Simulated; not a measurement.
# P_Ga in GaP (F-43m), charge −1, part 2 of 2

Wanted: the geometry of P_Ga at charge −1 in GaP (F-43m), and the states that it brings. We take a cell of 54 host atoms with 1 Ga taken out and 1 P put in.

Plane-wave PAW DFT, r2SCAN and HSE06; relaxation and single points of a defect supercell at fixed charge in a uniform background.

So far: Starting point; Relaxation, r2SCAN.

## 3. Single point on the relaxed structure

Level of this step: plane-wave PAW DFT, r2SCAN; single point of a supercell at fixed charge in a uniform background; PAW set soft_1.

This run also reports how far each state near the gap is spread, and the spin density at the nuclei.

Input file qm1_M1.semi/input.yaml:

```yaml
crystal:
  checkpoint: "../qm1_M1.relax.run"
  host: checkpoint
total_charge: -1
basis:
  ecutwfc: 500
  xc_grid: 2
hamiltonian:
  xc: r2scan
  pseudopotentials: { kind: paw, paw: { folder: soft_1 } }
kpoints:
  mp_grid: { grid: [2, 2, 2], shift: [0.5, 0.5, 0.5] }
magnetization:
  spin_polarized: true
  initial_magnetization: 1
  spin_locking: { lock_magnetization: hard }
scf:
  occupations: { method: fixed }
  max_iter: 80
output:
  forces: true
  charged_corrections:
    epsilon: 10.68
    static_epsilon: 12.72
    defect_position: [0.666667, 0.333333, 0.666667]
  eigenvalues: true
  eigenstates: { localisation: true }
  efg: {}
checkpoint:
  read: "../qm1_M1.relax.run"
  write: "../qm1_M1.semi.run"
  compress: false
  write_wavefunctions: false
  write_every: 100000
```

On the command line:

```sh
$ dft run input.yaml --threads 32 --pin off --max-ram 84787MiB --backend cuda --events-out ev --progress --plain --runs-dir out --max-vram 78GiB
```

Numbers of over 12 decimals in the logs are rounded to 6 here.

Output:

```text
[...]
crystal.checkpoint: the structure is that of <dir>, a `relax` run, at its step 8: its result, under r2scan at a charge of -1 e; 54 atoms read, 0 with a starting moment; crystal.structure_sha256 for this input is
[...]
device memory: the entry about to start is reckoned to put 24.7 GiB on a device that reports 171.6 GiB free (of which the cap on the GPU budget leaves the run 78.0 GiB)
GPU FFT provider: cuFFT
GPU libraries: cuBLAS 13.8.1, cuFFT 12.4.0, cuSOLVER 12.3.2
GPU matrix products: emulated (plane waves: as basis.precision tells), large ones in fixed point in workspaces of 1.00 GiB
Crystal: 54 atoms, lattice volume = 1093.658 Å³
Basis set: ecut = 500 eV, 27725 PW (Γ), exchange–correlation on 180×180×180 points (8 copies of the dense FFT grid, shifted against one another)
Bands: 294, of which v1, the nominal top of the filled ones, is band 240 counted from 1 (239 counted from 0)
Symmetry: 1 space group operations
[...]
k-points: 4 of 8 (time reversal used)
[...]
Stability of the state it starts from, as read at its close in the collinear treatment: not read, because the mixer in use, unlike msr1, does not test its closes by its own steps (another_mixer); its run was given moments
[...]
GPU buffer pool allocated for 729000 grid points (all kernels)
GPU transforms: local potential and band sums: pruned to the plane-wave sphere, on 90×90×90
[...]
SCF iter   1: F=—  HF=-119820.390241 eV  |Δ(HF+E_count)|=         —  Δρ=4.52e-7 (↑4.52e-7 ↓4.47e-7)  dr2=8.48e-9  dr2_τ=2.50e-11  dr2_m=3.74e-11  M=1.000 μB ∫|m|=1.127 μB  Hψ=5817
[...]
SCF iter   2: F=-119820.390241 eV  HF=-119820.390241 eV  |Δ(HF+E_count)|=   3.14e-9  Δρ=3.51e-7 (↑3.51e-7 ↓3.49e-7)  dr2=5.29e-9  dr2_τ=1.49e-11  dr2_m=5.45e-12  M=1.000 μB ∫|m|=1.127 μB  Hψ=3534
SCF 1 converged in 2 iterations: F = -119820.390241 eV  dr2 = 5.29e-9
[...]
this state was not tested for a lower state beside it, because the mixer in use, unlike msr1, does not test its closes by its own steps (another_mixer; see scf.mixing.algorithm and scf.lower_state_search)
SCF converged after 2 iterations
Magnetization: 1.0000 μB (240.0000 up, 239.0000 down)
Absolute magnetization: 1.1300 μB (∫|ρ↑−ρ↓|, with the PAW one-centre terms)
[...]
Per-site moments (μB) at R_I (Å): [(0.000520844, 0.974248), (0.00293262, 0.969781), (0.000482827, 0.974098), [... 6 left out ...]
Free energy (F): -119820.390241 eV
[...]
Internal energy: -119820.390241 eV  (E = F + TS)
E sigma→0 (E₀):  -119820.390241 eV
Fermi energy:    8.421173 (↑ 8.421173, ↓ 8.360044) eV
[...]
--- Forces (eV/Å), atoms counted from 1 ---
  atom   1  Ga     0.00086542    -0.00190988     0.00115653
  atom   2  P      0.00023363     0.00044261    -0.00133045
  [... 4 atoms left out ...]
  [... 48 more lines of this table ...]
  max |Σ_I F_I| component: 4.92e-4 eV/Å
--- PAW observables at the nuclei: V_zz in 10²¹ V/m², potentials from the cell's mean, atoms counted from 1 ---
  [...]
--- Charged-cell corrections in eV (Makov–Payne, q = -1.000 e, ε = 10.680 of the electrons, 12.720 with the ions) ---
[...]
E_corr1          = +0.188986  (monopole, q²α_M/2εL)
  F Makov-Payne    = n/a  (the rows are of the electrons' constant alone; dft place-levels tells what screens the charge)
[...]
--- Band table (eV; the first three rows and the last of 8) ---
[...]
```

Wall time 6.8 s (1 × NVIDIA GB200 with 32 threads of Arm Neoverse V2, shared host); peak memory 3.2 GiB; 1.8 min of CPU time.

States next to the filling edge at the first k-point, on the run's own zero (eigenstates.tsv). The participation number counts the atoms that a state is spread over, of 54; bands count from 0.

```
spin  band  energy (eV)  occupation  participation  largest share on  share
down   233        5.923        1.00           45.8               P28   0.04
down   234        6.095        1.00           41.9               P12   0.04
down   235        6.138        1.00           44.5               P28   0.04
down   236        6.661        1.00           41.5               P30   0.03
down   237        6.721        1.00           42.3               P28   0.04
down   238        7.890        1.00           11.5               P47   0.16
down   239        8.512        0.00           12.0               P47   0.24
down   240        8.910        0.00           48.8               P47   0.04
down   241        8.935        0.00           52.9               P47   0.03
down   242        8.944        0.00           40.6               P47   0.07
down   243        9.081        0.00           50.5                P8   0.03
  up   234        6.083        1.00           42.2               P44   0.04
  up   235        6.109        1.00           45.4               P42   0.03
  up   236        6.649        1.00           41.3                P8   0.03
  up   237        6.696        1.00           43.1               P28   0.03
  up   238        7.694        1.00           10.9               P47   0.19
  up   239        7.868        1.00            9.1               P47   0.27
  up   240        8.878        0.00           33.8               P47   0.09
  up   241        8.921        0.00           52.5               P47   0.03
  up   242        8.925        0.00           49.2              Ga21   0.04
  up   243        9.051        0.00           50.4              Ga33   0.03
  up   244        9.227        0.00           45.3               P22   0.04
```

Under r2SCAN at the first k-point of a 2×2×2 shifted mesh, the highest filled state is spin down, spread over 12 of 54 atoms, and the lowest empty one, 0.62 eV above it, is spin down, spread over 12 of 54 atoms.

The largest moments in the atoms' spheres: P47 0.21, P28 0.10, P22 0.03, P40 0.02, P24 0.02, P34 0.01 μB.

Isotropic hyperfine couplings from the contact spin densities (Fermi contact term with core polarisation, no dipolar part), the largest:

```
atom  isotope  distance from the centre (Å)  contact spin density (e/Å³)  A (MHz)
 P28      31P                          2.30                         2.82    756.4
 P47      31P                          0.41                         1.37    368.5
 P22      31P                          2.45                        0.794    213.2
 P40      31P                          2.47                        0.385    103.3
 P24      31P                          2.47                        0.383    102.9
 Ga5     69Ga                          3.87                        0.443     70.6
Ga37     69Ga                          3.87                        0.442     70.5
Ga41     69Ga                          3.86                        0.412     65.6
 P16      31P                          5.93                        0.151     40.6
 P32      31P                          5.93                        0.151     40.5
```

## 4. Single point, HSE06

Exact exchange opens the gap and lessens the self-interaction that spreads bound carriers; this run is a single point, since a relaxation would cost many times more. This run also reports how far each state near the gap is spread, and the spin density at the nuclei.

qm1_M1.hybm/input.yaml, as its differences from qm1_M1.semi/input.yaml of step 3:

```diff
@@ -5,6 +5,6 @@
 basis:
-  ecutwfc: 500
+  ecutwfc: 420
   xc_grid: 2
 hamiltonian:
-  xc: r2scan
+  xc: hse06
   pseudopotentials: { kind: paw, paw: { folder: soft_1 } }
@@ -29,4 +29,3 @@
 checkpoint:
-  read: "../qm1_M1.relax.run"
-  write: "../qm1_M1.semi.run"
+  write: "../qm1_M1.hybm.run"
   compress: false
```

Output:

```text
[...]
davidson cushion auto → on  (no smearing: the cushion is to keep the highest requested band from converging to the state above it; pin scf.eigensolver.cushion to override)
[...]
Crystal: 54 atoms, lattice volume = 1093.658 Å³
Basis set: ecut = 420 eV, 21331 PW (Γ), exchange–correlation on 160×160×160 points (8 copies of the dense FFT grid, shifted against one another)
Bands: 294, of which v1, the nominal top of the filled ones, is band 240 counted from 1 (239 counted from 0)
Symmetry: 1 space group operations
[...]
k-points: 4 of 8 (time reversal used)
[...]
Starting moments: Σ|m| = 1 μB on 1 of 54 sites
[...]
SCF iter   2: F=—  HF=-119529.261005 eV  |Δ(HF+E_count)|=    5.76e0  Δρ=1.45e-2 (↑1.45e-2 ↓1.45e-2)  dr2=6.70e0  dr2_m=3.25e-2  M=1.000 μB ∫|m|=1.016 μB  Hψ=5274
[...]
Magnetization: 1.0000 μB (240.0000 up, 239.0000 down)
Absolute magnetization: 1.1121 μB (∫|ρ↑−ρ↓|, with the PAW one-centre terms)
[...]
Per-site moments (μB) at R_I (Å): [(0.000442007, 0.974248), (0.00236411, 0.969781), (0.000413887, 0.974098), [... 6 left out ...]
Free energy (F): -119557.306869 eV
Frozen-core exchange: fock
[...]
Internal energy: -119557.306869 eV  (E = F + TS)
E sigma→0 (E₀):  -119557.306869 eV
Fermi energy:    8.269938 (↑ 8.255707, ↓ 8.269938) eV
[...]
--- Forces (eV/Å), atoms counted from 1 ---
  atom   1  Ga     0.00389481    -0.00396937     0.00419498
  atom   2  P     -0.00021334     0.00344159    -0.00164416
  [... 4 atoms left out ...]
  [... 48 more lines of this table ...]
  max |Σ_I F_I| component: 1.02e-4 eV/Å
[...]
E_corr1          = +0.188986  (monopole, q²α_M/2εL)
[...]
--- Band table (eV; the first three rows and the last of 8) ---
[...]
```

Elapsed: 55 s, on 1 × NVIDIA GB200 with 32 threads; peak memory 5.1 GiB; 6.3 min of CPU time.

The column dr2 measures how far the density is from self-consistency, as an energy; F and HF (Harris–Foulkes) agree once it is small.

Under HSE06 at a 2×2×2 shifted mesh the largest force component on this structure is 0.05 eV/Å.

Under HSE06 at the first k-point of a 2×2×2 shifted mesh, the highest filled state is spin down, spread over 11 of 54 atoms, and the lowest empty one, 0.92 eV above it, is spin down, spread over 12 of 54 atoms.

The largest moments in the atoms' spheres: P47 0.22, P28 0.10, P22 0.03, P40 0.02, P24 0.02, P16 0.01 μB.

Isotropic hyperfine couplings from the contact spin densities (Fermi contact term with core polarisation, no dipolar part), the largest:

```
atom  isotope  distance from the centre (Å)  contact spin density (e/Å³)  A (MHz)
 P28      31P                          2.30                         2.87    771.1
 P47      31P                          0.41                        0.633    169.9
 P22      31P                          2.45                        0.624    167.6
 P40      31P                          2.47                        0.340     91.2
 P24      31P                          2.47                        0.339     90.9
```

From the caveats of place-levels on the HSE06 run of this state at a 2×2×2 shifted mesh, each cut to its opening words:

- charge −1 (1 μB): how wide its charge is, is not read beside other atoms or cores, and a band state would take no correction
- charge −1 (1 μB): its alignment with the host at atomic sites is doubtful: the mean over the far sites moves by +0.0764 eV from their farther parts to their nearer, more than [...]
- charge −1 (1 μB): it set out from the moments of a save, which an earlier run chose
- charge −1 (1 μB): flagged: stability check not made

## 5. Summary of results

- charge: −1
- total moment: 1.00 μB, locked in the input
- energy gained in the first finished relaxation of this state as set up: 0.94 eV, from the randomly displaced start
- largest displacement from the ideal sites (r2SCAN): 0.41 Å
- neighbours of P47 (r2SCAN): P 2.35, P 2.35, P 2.37, P 2.71, Ga 3.53, Ga 3.54, Ga 3.55 Å
- move of P47 off its site: 0.41 Å
- highest filled state at the first k-point (r2SCAN, 2×2×2 shifted mesh): spin down, spread over 12 of 54 atoms
- lowest empty state at the first k-point (r2SCAN, 2×2×2 shifted mesh): 0.62 eV above it, spin down, spread over 12 of 54 atoms
- largest moment in an atom's sphere (r2SCAN, 2×2×2 shifted mesh): 0.21 μB on P47, 0.4 Å from the centre
- largest contact hyperfine coupling (r2SCAN, 2×2×2 shifted mesh): 756 MHz (31P, P28)
- highest filled state at the first k-point (HSE06, 2×2×2 shifted mesh): spin down, spread over 11 of 54 atoms
- lowest empty state at the first k-point (HSE06, 2×2×2 shifted mesh): 0.92 eV above it, spin down, spread over 12 of 54 atoms
- largest moment in an atom's sphere (HSE06, 2×2×2 shifted mesh): 0.22 μB on P47, 0.4 Å from the centre
- largest contact hyperfine coupling (HSE06, 2×2×2 shifted mesh): 771 MHz (31P, P28)

At charge −1 the cell relaxes by 0.94 eV from its start (a figure that depends in part on that start) in its first finished relaxation; after the last one (r2SCAN) atoms stand up to 0.41 Å from the ideal sites; at the first k-point (r2SCAN, 2×2×2 shifted mesh) the highest filled state is spread over 12 of 54 atoms and the lowest empty one lies 0.62 eV above it. place-levels (HSE06) holds charge −1 at 1 μB, and puts (0/−1) at 2.15 eV (no change of the lowest state) and (−1/−2) at 2.15 eV (no change of the lowest state) above the valence top, with a gap of 2.29 eV. The energy fell by 0.937 eV from the randomly displaced start; against the sites as typed, P47 ends farthest off, by 0.41 Å, once the mean shift is taken out. What this leaves open (r2SCAN results): r2SCAN makes the gap too small and tends to spread out bound carriers.

[Logs are printed without paths, hosts, clocks, repeated set-up lines and the standing remarks that a program may print on its own settings, such as how far it seeks lower states.]

[Hosts, paths, dates, database ids (printed as entryN), source tags and the programs' standing remarks are cut or masked in the printed files.]

[A defect's name tells the site on which it was built; relaxed atoms can leave that site.]

[For some hosts the program warned that the k-mesh of the response run may be too coarse for force constants and the static dielectric constant; such warnings are not shown here.]
